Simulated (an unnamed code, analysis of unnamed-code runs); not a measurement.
**Na_i (8-fold void) (0) in a 56-atom cell of Na2MoO4 (Fd-3m)**

Wanted: the geometry of Na_i (8-fold void) at charge 0 in Na2MoO4 (Fd-3m), and the states that it brings. We take a cell of 56 host atoms with 1 Na put in.

Main program and level: unnamed code; plane-wave PAW DFT, PBEsol; relaxation and single points of a defect supercell.

### Step 1. The structure

The cell holds 57 atoms: 17 Na, 8 Mo and 32 O. Its edges and angles: a = 9.086 Å, b = 9.086 Å, c = 9.086 Å, α = 90.0°, β = 90.0°, γ = 90.0°. It derives from Na2MoO4 (space group Fd-3m). Nearest the centre at fractional (0.000, 1.000, 0.000): Na57 at 0.00 Å, Na1 at 1.97 Å, Na15 at 1.97 Å, Na6 at 1.97 Å, Na12 at 1.97 Å, O46 at 2.16 Å, O41 at 2.16 Å, O55 at 2.16 Å.

Screening for the image-charge correction: ε∞ = 2.94, ε0 = 6.43, from a response run on this crystal (DFPT, PBEsol) at that run's own cell.

The cell's shortest repeat is 9.1 Å.

Spin is on, and the cell's moment is fixed at 1 μB.

### Step 2. Geometry, PBEsol

Random displacements of about 0.05 Å break the site symmetry at the start, so that the relaxation can reach a distorted minimum if there is one. Forces are taken at the zone centre alone. The electron count is odd, so at least one spin is unpaired; this run locks the moment at 1 μB.

q0_M1.relax_smeared/input.yaml

```yaml
crystal:
  lattice:
    - [9.08573038, 0.0, 0.0]
    - [0.0, 9.08573038, 0.0]
    - [0.0, 0.0, 9.08573038]
  atoms:
    - { symbol: Na, position: [0.125, 0.125, 0.125] }
    - { symbol: Na, position: [0.125, 0.625, 0.625] }
    - { symbol: Na, position: [0.625, 0.125, 0.625] }
    - { symbol: Na, position: [0.625, 0.625, 0.125] }
    - { symbol: Na, position: [0.125, 0.375, 0.375] }
    - { symbol: Na, position: [0.125, 0.875, 0.875] }
    - { symbol: Na, position: [0.625, 0.375, 0.875] }
    - { symbol: Na, position: [0.625, 0.875, 0.375] }
    - { symbol: Na, position: [0.375, 0.375, 0.125] }
    - { symbol: Na, position: [0.375, 0.875, 0.625] }
    - { symbol: Na, position: [0.875, 0.375, 0.625] }
    - { symbol: Na, position: [0.875, 0.875, 0.125] }
    - { symbol: Na, position: [0.375, 0.125, 0.375] }
    - { symbol: Na, position: [0.375, 0.625, 0.875] }
    - { symbol: Na, position: [0.875, 0.125, 0.875] }
    - { symbol: Na, position: [0.875, 0.625, 0.375] }
    - { symbol: Mo, position: [0.0, 0.0, 0.5] }
    - { symbol: Mo, position: [0.0, 0.5, 0.0] }
    - { symbol: Mo, position: [0.5, 0.0, 0.0] }
    - { symbol: Mo, position: [0.5, 0.5, 0.5] }
    - { symbol: Mo, position: [0.25, 0.25, 0.75] }
    - { symbol: Mo, position: [0.25, 0.75, 0.25] }
    - { symbol: Mo, position: [0.75, 0.25, 0.25] }
    - { symbol: Mo, position: [0.75, 0.75, 0.75] }
    - { symbol: O, position: [0.36275759, 0.36275759, 0.86275759] }
    - { symbol: O, position: [0.36275759, 0.86275759, 0.36275759] }
    - { symbol: O, position: [0.86275759, 0.36275759, 0.36275759] }
    - { symbol: O, position: [0.86275759, 0.86275759, 0.86275759] }
    - { symbol: O, position: [0.38724241, 0.11275759, 0.11275759] }
    - { symbol: O, position: [0.38724241, 0.61275759, 0.61275759] }
    - { symbol: O, position: [0.88724241, 0.11275759, 0.61275759] }
    - { symbol: O, position: [0.88724241, 0.61275759, 0.11275759] }
    - { symbol: O, position: [0.11275759, 0.11275759, 0.38724241] }
    - { symbol: O, position: [0.11275759, 0.61275759, 0.88724241] }
    - { symbol: O, position: [0.61275759, 0.11275759, 0.88724241] }
    - { symbol: O, position: [0.61275759, 0.61275759, 0.38724241] }
    - { symbol: O, position: [0.11275759, 0.38724241, 0.11275759] }
    - { symbol: O, position: [0.11275759, 0.88724241, 0.61275759] }
    - { symbol: O, position: [0.61275759, 0.38724241, 0.61275759] }
    - { symbol: O, position: [0.61275759, 0.88724241, 0.11275759] }
    - { symbol: O, position: [0.13724241, 0.13724241, 0.86275759] }
    - { symbol: O, position: [0.13724241, 0.63724241, 0.36275759] }
    - { symbol: O, position: [0.63724241, 0.13724241, 0.36275759] }
    - { symbol: O, position: [0.63724241, 0.63724241, 0.86275759] }
    - { symbol: O, position: [0.13724241, 0.36275759, 0.63724241] }
    - { symbol: O, position: [0.13724241, 0.86275759, 0.13724241] }
    - { symbol: O, position: [0.63724241, 0.36275759, 0.13724241] }
    - { symbol: O, position: [0.63724241, 0.86275759, 0.63724241] }
    - { symbol: O, position: [0.38724241, 0.38724241, 0.38724241] }
    - { symbol: O, position: [0.38724241, 0.88724241, 0.88724241] }
    - { symbol: O, position: [0.88724241, 0.38724241, 0.88724241] }
    - { symbol: O, position: [0.88724241, 0.88724241, 0.38724241] }
    - { symbol: O, position: [0.36275759, 0.13724241, 0.63724241] }
    - { symbol: O, position: [0.36275759, 0.63724241, 0.13724241] }
    - { symbol: O, position: [0.86275759, 0.13724241, 0.13724241] }
    - { symbol: O, position: [0.86275759, 0.63724241, 0.63724241] }
  supercell: [1, 1, 1]
  defects: [{ interstitial: { symbol: Na, position: [0.0, 1.0, 0.0] } }]
basis:
  ecutwfc: 420
  xc_grid: 2
hamiltonian:
  xc: pbesol
kpoints:
  mp_grid: { grid: [1, 1, 1] }
magnetization:
  spin_polarized: true
  initial_magnetization: 1
  spin_locking: { lock_magnetization: hard }
scf:
  occupations: { method: fermi_dirac, width: 0.01 }
  max_iter: 100
output:
  forces: true
  charged_corrections: { epsilon: 2.94, static_epsilon: 6.43 }
relax:
  f_tol: 0.01
  max_steps: 80
  random_displacement: { amplitude: 0.05, seed: 6312 }
checkpoint:
  write: "../q0_M1.relax_smeared.run"
  compress: false
  write_wavefunctions: true
  write_every: 100000
```

Launch:

```sh
> dft run input.yaml --threads 4 --pin off --max-ram 7536MiB --backend cpu --events-out ev --progress --plain --runs-dir out
```

Numbers of over 12 decimals in the logs are rounded to 6 here.

Log:

```text
[... repeated set-up lines and file paths are left out, and long positions are rounded to six places ...]
Engine: dft, aarch64-unknown-linux-gnu
Pseudopotentials: kind: paw
Pseudopotential: Na, paw, valence charge 9, recommended cutoff 420 eV (normal), Na.paw
Pseudopotential: Mo, paw, valence charge 14, recommended cutoff 420 eV (normal), Mo.paw
Pseudopotential: O, paw, valence charge 6, recommended cutoff 420 eV (normal), O.paw
Functional definition: PBEsol
  exchange = pbesol_x
  correlation = pbesol_c
Crystal: 57 atoms, lattice volume = 750.032 Å³
Basis set: ecut = 420 eV, 14771 PW (Γ), exchange–correlation on 128×128×128 points (8 copies of the dense FFT grid, shifted against one another)
Bands: 286, of which v1, the nominal top of the filled ones, is band 229 counted from 1 (228 counted from 0)
Symmetry: 1 space group operations
k-points: 1
Non-local potential: Na, projectors of the file, l = 0: 3, l = 1: 2, l = 2: 1
Non-local potential: Mo, projectors of the file, l = 0: 3, l = 1: 2, l = 2: 2, l = 3: 1
Non-local potential: O, projectors of the file, l = 0: 2, l = 1: 2, l = 2: 1
PAW form: soft (Blöchl's): semilocal exchange-correlation on the pseudo side does not see the compensation charge
PAW frozen core: Na, regenerated for the run's functional, and the local potential with it (the file was generated under x = pbe(κ = 0.804, μ = 0.219515), c = pbe(β = 0.066725))
PAW frozen core: Mo, regenerated for the run's functional, and the local potential with it (the file was generated under x = pbe(κ = 0.804, μ = 0.219515), c = pbe(β = 0.066725))
PAW frozen core: O, regenerated for the run's functional, and the local potential with it (the file was generated under x = pbe(κ = 0.804, μ = 0.219515), c = pbe(β = 0.066725))
PAW one-centre angular grid: Na, 110 points (default); XC on 64 Gauss nodes
PAW one-centre angular grid: Mo, 590 points (default); XC on 64 Gauss nodes
PAW one-centre angular grid: O, 110 points (default); XC on 64 Gauss nodes
Initial density: superposition of atomic densities (chi_scale 0.1, normalization cell, long waves kept (reshape's long-wave potential 0.43 eV rms))
Starting moments: Σ|m| = 1 μB on 57 of 57 sites
Initial wavefunctions: pseudopotential atomic-orbital guess
Functional: x = pbesol(κ = 0.804, μ = 0.123457), c = pbesol(β = 0.046)
SCF iter   1: F=—  HF=-82232.606677 eV  |F-HF|=—  |Δ(HF+E_count)|=         —  Δρ=5.43e-2 (↑5.43e-2 ↓5.39e-2)  dr2=1.90e2  dr2_m=4.27e-2  M=1.000 μB ∫|m|=1.008 μB  β_m=0.30  ethr=3.10e-3  ⟨swp⟩=6.0  Hψ=2186  notcnv=0
preconditioner: auto → Resta (q_TF=auto, 2.512 Å⁻¹)  ε∞=4.6  [insulator: Δε(μ)=1.142 eV  Ē_g=11.306 eV  σ=0.010 eV  W_gap=1.00  n_scr=202 (ndim 8)  ℏωp=21.4 eV  f_vac=0.000  D(μ)=0.00/eV (n_scr^D=0)  ε∞_Penn≈4.6]
spin=Collinear: Resta preconditioning applied to the charge; magnetization (m = ρ↑ − ρ↓) channel mixes plain (no charge-response kernel on spin).
SCF iter   2: F=—  HF=-82231.482036 eV  |F-HF|=—  |Δ(HF+E_count)|=    1.12e0  Δρ=3.39e-2 (↑3.39e-2 ↓3.39e-2)  dr2=7.40e1  dr2_m=5.08e-3  M=1.000 μB ∫|m|=1.010 μB  β_m=0.53  ethr=3.10e-3  ⟨swp⟩=3.0  Hψ=1051  notcnv=0  defer=98
SCF iter   3: F=—  HF=-82244.954225 eV  |F-HF|=—  |Δ(HF+E_count)|=    1.35e1  Δρ=1.15e-2 (↑1.15e-2 ↓9.94e-3)  dr2=5.11e0  dr2_m=6.42e-2  M=1.000 μB ∫|m|=1.056 μB  β_m=0.73  ethr=3.10e-3  ⟨swp⟩=3.5  Hψ=1093  notcnv=0  defer=106
SCF iter   4: F=—  HF=-82245.067774 eV  |F-HF|=—  |Δ(HF+E_count)|=   1.14e-1  Δρ=4.79e-3 (↑4.79e-3 ↓3.85e-3)  dr2=6.46e-1  dr2_m=1.25e-2  M=1.000 μB ∫|m|=1.049 μB  β_m=0.74  ethr=1.12e-3  ⟨swp⟩=6.0  Hψ=1386  notcnv=0  defer=92
SCF iter   5: F=—  HF=-82245.094443 eV  |F-HF|=—  |Δ(HF+E_count)|=   2.67e-2  Δρ=2.09e-3 (↑2.09e-3 ↓1.67e-3)  dr2=1.18e-1  dr2_m=3.14e-3  M=1.000 μB ∫|m|=1.058 μB  β_m=0.84  ethr=1.41e-4  ⟨swp⟩=3.5  Hψ=1042  notcnv=0  defer=92
SCF iter   6: F=—  HF=-82245.123318 eV  |F-HF|=—  |Δ(HF+E_count)|=         —  Δρ=1.23e-3 (↑1.23e-3 ↓6.29e-4)  dr2=2.94e-2  dr2_m=2.16e-3  M=1.000 μB ∫|m|=1.058 μB  β_m=0.84  ethr=2.58e-5  ⟨swp⟩=5.0  Hψ=1015  notcnv=0  defer=92
SCF iter   7: F=—  HF=-82245.126307 eV  |F-HF|=—  |Δ(HF+E_count)|=   2.99e-3  Δρ=8.58e-4 (↑8.58e-4 ↓3.17e-4)  dr2=1.17e-2  dr2_m=1.30e-3  M=1.000 μB ∫|m|=1.060 μB  β_m=0.72  ethr=6.42e-6  ⟨swp⟩=3.5  Hψ=1076  notcnv=0  defer=92
SCF iter   8: F=—  HF=-82245.128056 eV  |F-HF|=—  |Δ(HF+E_count)|=   1.75e-3  Δρ=1.59e-4 (↑1.59e-4 ↓1.33e-4)  dr2=5.73e-4  dr2_m=3.69e-5  M=1.000 μB ∫|m|=1.061 μB  β_m=0.86  ethr=2.55e-6  ⟨swp⟩=3.5  Hψ=828  notcnv=0  defer=92
SCF iter   9: F=—  HF=-82245.128576 eV  |F-HF|=—  |Δ(HF+E_count)|=   5.20e-4  Δρ=8.77e-5 (↑8.77e-5 ↓5.37e-5)  dr2=1.56e-4  dr2_m=9.76e-6  M=1.000 μB ∫|m|=1.061 μB  β_m=0.82  ethr=1.25e-7  ⟨swp⟩=2.0  Hψ=954  notcnv=0  defer=92
SCF iter  10: F=—  HF=-82245.128616 eV  |F-HF|=—  |Δ(HF+E_count)|=   3.97e-5  Δρ=5.04e-5 (↑5.04e-5 ↓1.92e-5)  dr2=4.61e-5  dr2_m=4.39e-6  M=1.000 μB ∫|m|=1.061 μB  β_m=0.75  ethr=3.41e-8  ⟨swp⟩=2.0  Hψ=977  notcnv=0  defer=92
SCF iter  11: F=—  HF=-82245.128621 eV  |F-HF|=—  |Δ(HF+E_count)|=   4.88e-6  Δρ=1.51e-5 (↑1.51e-5 ↓1.02e-5)  dr2=6.37e-6  dr2_m=2.89e-7  M=1.000 μB ∫|m|=1.061 μB  β_m=0.74  ethr=1.01e-8  ⟨swp⟩=2.0  Hψ=723  notcnv=0  defer=92
SCF iter  12: F=—  HF=-82245.128622 eV  |F-HF|=—  |Δ(HF+E_count)|=   1.45e-6  Δρ=6.84e-6 (↑6.84e-6 ↓3.98e-6)  dr2=1.25e-6  dr2_m=6.96e-8  M=1.000 μB ∫|m|=1.061 μB  β_m=0.78  ethr=1.39e-9  ⟨swp⟩=2.0  Hψ=798  notcnv=0  defer=92
SCF iter  13: F=—  HF=-82245.128623 eV  |F-HF|=—  |Δ(HF+E_count)|=   2.77e-7  Δρ=3.54e-6 (↑3.54e-6 ↓1.41e-6)  dr2=2.51e-7  dr2_m=1.98e-8  M=1.000 μB ∫|m|=1.061 μB  β_m=0.77  ethr=2.74e-10  ⟨swp⟩=2.0  Hψ=766  notcnv=0  defer=92
SCF iter  14: F=—  HF=-82245.128623 eV  |F-HF|=—  |Δ(HF+E_count)|=   8.04e-8  Δρ=7.95e-6 (↑7.95e-6 ↓8.73e-7)  dr2=1.18e-6  dr2_m=1.04e-7  M=1.000 μB ∫|m|=1.061 μB  β_m=0.75  ethr=5.50e-11  ⟨swp⟩=1.0  Hψ=1550  notcnv=0
SCF iter  15: F=-82245.128623 eV  HF=-82245.128623 eV  |F-HF|=2.51e-8  |Δ(HF+E_count)|=   1.50e-8  Δρ=1.39e-6 (↑1.39e-6 ↓3.75e-7)  dr2=3.67e-8  dr2_m=3.09e-9  M=1.000 μB ∫|m|=1.061 μB  ethr=5.50e-11  ⟨swp⟩=2.0  Hψ=1023  notcnv=0
SCF 1 converged in 15 iterations: F = -82245.128623 eV  dr2 = 3.67e-8
  greatest PAW one-centre occupation: 1.002 electrons in one spin orbital (limit 2), on the Na atom at site 11 (counted from 0), in its partial waves of l = 1
relax step   1: F+E_penalty+E_count = -82245.12862279 eV  Δ(F+E_penalty+E_count) = +0.000e0 eV  max|allowed force component| = 4.048e0 eV/Å  Δτ_max = 0.0000 Å  (15 SCF iters, dr2 threshold 2.50e-6 eV, accepted)
[... the SCF cycles and remarks between the steps are left out from here to the last step ...]
relax step   2: F+E_penalty+E_count = -82247.07183904 eV  Δ(F+E_penalty+E_count) = -1.943e0 eV  max|allowed force component| = 1.304e0 eV/Å  Δτ_max = 0.1127 Å  (12 SCF iters, dr2 threshold 1.00e-4 eV, accepted)
relax step   3: F+E_penalty+E_count = -82248.09098607 eV  Δ(F+E_penalty+E_count) = -1.019e0 eV  max|allowed force component| = 3.385e-1 eV/Å  Δτ_max = 0.2000 Å  (15 SCF iters, dr2 threshold 1.00e-4 eV, accepted)
relax step   4: F+E_penalty+E_count = -82248.19549844 eV  Δ(F+E_penalty+E_count) = -1.045e-1 eV  max|allowed force component| = 3.523e-2 eV/Å  Δτ_max = 0.1037 Å  (9 SCF iters, dr2 threshold 7.72e-6 eV, accepted)
SCF iter   1: F=—  HF=-82248.194181 eV  |F-HF|=—  |Δ(HF+E_count)|=         —  Δρ=2.08e-4 (↑2.08e-4 ↓1.59e-4)  dr2=1.09e-3  dr2_m=5.42e-5  M=1.000 μB ∫|m|=1.046 μB  β_m=0.65  ethr=3.22e-6  ⟨swp⟩=4.0  Hψ=1080  notcnv=0  defer=89
SCF iter   2: F=—  HF=-82248.195818 eV  |F-HF|=—  |Δ(HF+E_count)|=   1.64e-3  Δρ=8.48e-5 (↑8.48e-5 ↓8.08e-5)  dr2=1.28e-4  dr2_m=1.62e-6  M=1.000 μB ∫|m|=1.045 μB  β_m=0.52  ethr=2.38e-7  ⟨swp⟩=3.0  Hψ=1045  notcnv=0  defer=89
SCF iter   3: F=—  HF=-82248.195854 eV  |F-HF|=—  |Δ(HF+E_count)|=   3.62e-5  Δρ=4.47e-5 (↑4.47e-5 ↓3.67e-5)  dr2=3.43e-5  dr2_m=1.60e-6  M=1.000 μB ∫|m|=1.045 μB  β_m=0.72  ethr=2.79e-8  ⟨swp⟩=2.0  Hψ=782  notcnv=0  defer=89
SCF iter   4: F=—  HF=-82248.195888 eV  |F-HF|=—  |Δ(HF+E_count)|=   3.39e-5  Δρ=1.86e-5 (↑1.86e-5 ↓1.15e-5)  dr2=8.84e-6  dr2_m=4.17e-7  M=1.000 μB ∫|m|=1.045 μB  β_m=0.86  ethr=7.51e-9  ⟨swp⟩=2.0  Hψ=1026  notcnv=0  defer=89
SCF iter   5: F=—  HF=-82248.195895 eV  |F-HF|=—  |Δ(HF+E_count)|=   6.29e-6  Δρ=5.62e-6 (↑5.62e-6 ↓4.69e-6)  dr2=8.65e-7  dr2_m=3.01e-8  M=1.000 μB ∫|m|=1.045 μB  β_m=0.93  ethr=1.93e-9  ⟨swp⟩=2.0  Hψ=1035  notcnv=0  defer=89
SCF iter   6: F=—  HF=-82248.195895 eV  |F-HF|=—  |Δ(HF+E_count)|=   1.44e-9  Δρ=4.30e-6 (↑4.30e-6 ↓3.03e-6)  dr2=3.20e-7  dr2_m=2.04e-8  M=1.000 μB ∫|m|=1.045 μB  β_m=0.84  ethr=1.89e-10  ⟨swp⟩=2.0  Hψ=979  notcnv=0  defer=89
SCF iter   7: F=—  HF=-82248.195895 eV  |F-HF|=—  |Δ(HF+E_count)|=   4.53e-8  Δρ=1.40e-6 (↑1.40e-6 ↓7.11e-7)  dr2=4.02e-8  dr2_m=2.75e-9  M=1.000 μB ∫|m|=1.045 μB  β_m=0.87  ethr=7.01e-11  ⟨swp⟩=2.0  Hψ=824  notcnv=0  defer=89
SCF iter   8: F=—  HF=-82248.195895 eV  |F-HF|=—  |Δ(HF+E_count)|=   4.91e-8  Δρ=1.99e-6 (↑1.99e-6 ↓7.34e-7)  dr2=1.19e-7  dr2_m=4.62e-9  M=1.000 μB ∫|m|=1.045 μB  β_m=0.93  ethr=8.80e-12  ⟨swp⟩=2.0  Hψ=1034  notcnv=0  defer=89
SCF iter   9: F=-82248.195895 eV  HF=-82248.195895 eV  |F-HF|=5.33e-9  |Δ(HF+E_count)|=   8.56e-9  Δρ=4.63e-7 (↑4.63e-7 ↓3.02e-7)  dr2=5.95e-9  dr2_m=2.00e-10  M=1.000 μB ∫|m|=1.045 μB  ethr=8.80e-12  ⟨swp⟩=1.0  Hψ=1154  notcnv=0
SCF 5 converged in 9 iterations: F = -82248.195895 eV  dr2 = 5.95e-9
relax step   5: F+E_penalty+E_count = -82248.19589468 eV  Δ(F+E_penalty+E_count) = -3.962e-4 eV  max|allowed force component| = 5.942e-3 eV/Å  Δτ_max = 0.0032 Å  (9 SCF iters, accepted)
NSCF: frozen V_eff on 1 k-points
the band table was solved once a step of the walk had ended and its energy, with any forces and stress, was formed, with the checks that follow a solve (2084 applications of the Hamiltonian). They found nothing against the state; [...]
SCF converged after 9 iterations
Stability checked in part: among states of this total moment the steps that led to this state did not find it unstable. No probe was made; neither looks for a lower state of another moment (fixed_total_moment; see scf.lower_state_search)
Magnetization: 1.0000 μB (229.0000 up, 228.0000 down)
Absolute magnetization: 1.0492 μB (∫|ρ↑−ρ↓|, with the PAW one-centre terms)
Spin contamination: 0.0009 ħ² per cell (⟨S²⟩ above its minimum at these occupations)
Per-site moments (μB) at R_I (Å): [(0.000680112, 0.920495), (0.000679398, 0.972568), (0.000679225, 0.972446), [... 54 left out ...]
Free energy (F): -82248.195895 eV
Harris-Foulkes:  -82248.195895 eV  (|F-HF|=5.33e-9)
Internal energy: -82248.179592 eV  (E = F + TS)
E sigma→0 (E₀):  -82248.187743 eV
Entropy (-TS):   -0.016303 eV (-0.286 meV/atom)
Fermi energy:    8.829835 (↑ 8.829835, ↓ 6.678027) eV
--- Per-component energies (eV) ---
  E_band       = -5642.137322
  E_kinetic    = 11152.877050
  E_local      = -42555.370655  (includes V_loc(G=0)·N_el)
  E_nonlocal   = 4663.956823
  E_hartree    = 14846.750337
  E_xc         = -4432.483560
  E_vxc        = -5647.439443  (∫ρ·V_xc dr)
  E_paw        = -34322.676386  (= ΣΔE_a)
  E_vpaw       = -2949.741940  (= ΣTr[D̂ρ^β])
  E_aug_tail   = 0.080429  (compensation charges beyond the density's cutoff)
  E_ewald      = -31605.047032
  E_core_change = 3.733402  (= ΣΔE_core)
  E_smearing   = -0.016303  (= −TS)
  E_closure    = 0.000000  (closes the sum)
  Σ components = -82248.195895   (vs F -82248.195895, Δ=0.00e0)
--- Forces (eV/Å), atoms counted from 1 ---
  atom   1  Na     0.00009553     0.00007443    -0.00106381
  atom   2  Na     0.00021475    -0.00041041    -0.00104609
  [... 3 atoms left out ...]
  atom   6  Na    -0.00083575     0.00133751    -0.00056994
  [... 5 atoms left out ...]
  atom  12  Na    -0.00056730     0.00005741    -0.00047083
  [... 2 atoms left out ...]
  atom  15  Na     0.00192057    -0.00044566    -0.00048710
  [... 12 atoms left out ...]
  atom  28  O      0.00403841     0.00294645     0.00458718
  [... 8 atoms left out ...]
  atom  37  O      0.00184588    -0.00129359     0.00106926
  [... 3 atoms left out ...]
  atom  41  O     -0.00367978    -0.00420437     0.00442490
  [... 4 atoms left out ...]
  atom  46  O     -0.00474703     0.00450372    -0.00305897
  [... 8 atoms left out ...]
  atom  55  O      0.00327013    -0.00338171    -0.00351577
  [... 1 atom left out ...]
  atom  57  Na    -0.00081262    -0.00085532    -0.00160702
  max |Σ_I F_I| component: 6.75e-6 eV/Å
--- Band table (eV) ---
  k-point 0 ↑: bands = ["-55.6789", "-55.6788", "-55.6787", "-55.6741", [... 278 left out ...] "14.3653", "14.3778", "14.3782", "14.5050"]
  k-point 0 ↓: bands = ["-55.6235", "-55.6044", "-55.6043", "-55.6042", [... 278 left out ...] "14.3786", "14.3922", "14.3925", "14.5182"]
--- Relaxed structure (5 steps of the walk, 5 accepted, 0 SCFs on fresh bases) ---
  F+E_penalty+E_count = -82248.19589468 eV   max|allowed force component| = 5.942e-3 eV/Å
  atoms:
    - { symbol: Na, position: [0.148790, 0.147869, 0.149300] }
    - { symbol: Na, position: [0.125818, 0.620242, 0.621325] }
    [... 3 atoms left out ...]
    - { symbol: Na, position: [0.148750, 0.850032, 0.851541] }
    [... 5 atoms left out ...]
    - { symbol: Na, position: [0.851256, 0.850305, 0.148993] }
    [... 2 atoms left out ...]
    - { symbol: Na, position: [0.850913, 0.147825, 0.851436] }
    [... 12 atoms left out ...]
    - { symbol: O, position: [0.864509, 0.863687, 0.864769] }
    [... 8 atoms left out ...]
    - { symbol: O, position: [0.114364, 0.388674, 0.114675] }
    [... 3 atoms left out ...]
    - { symbol: O, position: [0.135592, 0.134735, 0.864619] }
    [... 4 atoms left out ...]
    - { symbol: O, position: [0.135489, 0.863574, 0.135672] }
    [... 8 atoms left out ...]
    - { symbol: O, position: [0.864469, 0.134589, 0.135782] }
    [... 1 atom left out ...]
    - { symbol: Na, position: [0.000132, -0.000690, 0.000171] }
```

It took 74 s on 4 threads of Arm Neoverse V2, shared host; peak memory 1.6 GiB; 4.7 min of CPU time.

The steps of the relaxation:

```tsv
step	energy less that of the first step (eV)	largest force component (eV/Å)
1	0.0000	4.0485
2	-1.9432	1.3042
3	-2.9624	0.3385
4	-3.0669	0.0352
5	-3.0673	0.0059
```

The atoms that moved most (Å, from the sites as typed, ahead of the random displacement, the mean shift of all atoms taken out):

```tsv
atom	dx	dy	dz	length
Na1	0.216	0.216	0.219	0.376
Na15	-0.219	0.215	-0.216	0.375
Na6	0.216	-0.219	-0.215	0.375
Na12	-0.216	-0.216	0.216	0.374
Na3	-0.035	0.008	-0.036	0.051
Na14	0.036	-0.035	-0.008	0.051
Na13	0.036	0.007	0.035	0.051
Na2	0.008	-0.035	-0.035	0.050
```

The largest force component ends at 0.0059 eV/Å, within the tolerance of 0.01 eV/Å. The energy fell by 3.07 eV, counted from the randomly displaced start.

Neighbours of Na57 at the end:

```tsv
atom	distance (Å)
O41	2.132
O55	2.133
O46	2.133
O28	2.133
Na1	2.341
Na15	2.342
Na6	2.342
Na12	2.343
```

(Continued in part 2 of 2.)

[Logs are printed without paths, hosts, clocks, repeated set-up lines and the standing remarks that a program may print on its own settings, such as how far it seeks lower states.]

[Hosts, paths, dates, database ids (printed as entryN), source tags and the programs' standing remarks are cut or masked in the printed files.]

[A defect's name tells the site on which it was built; relaxed atoms can leave that site.]

[For some hosts the program warned that the k-mesh of the response run may be too coarse for force constants and the static dielectric constant; such warnings are not shown here.]
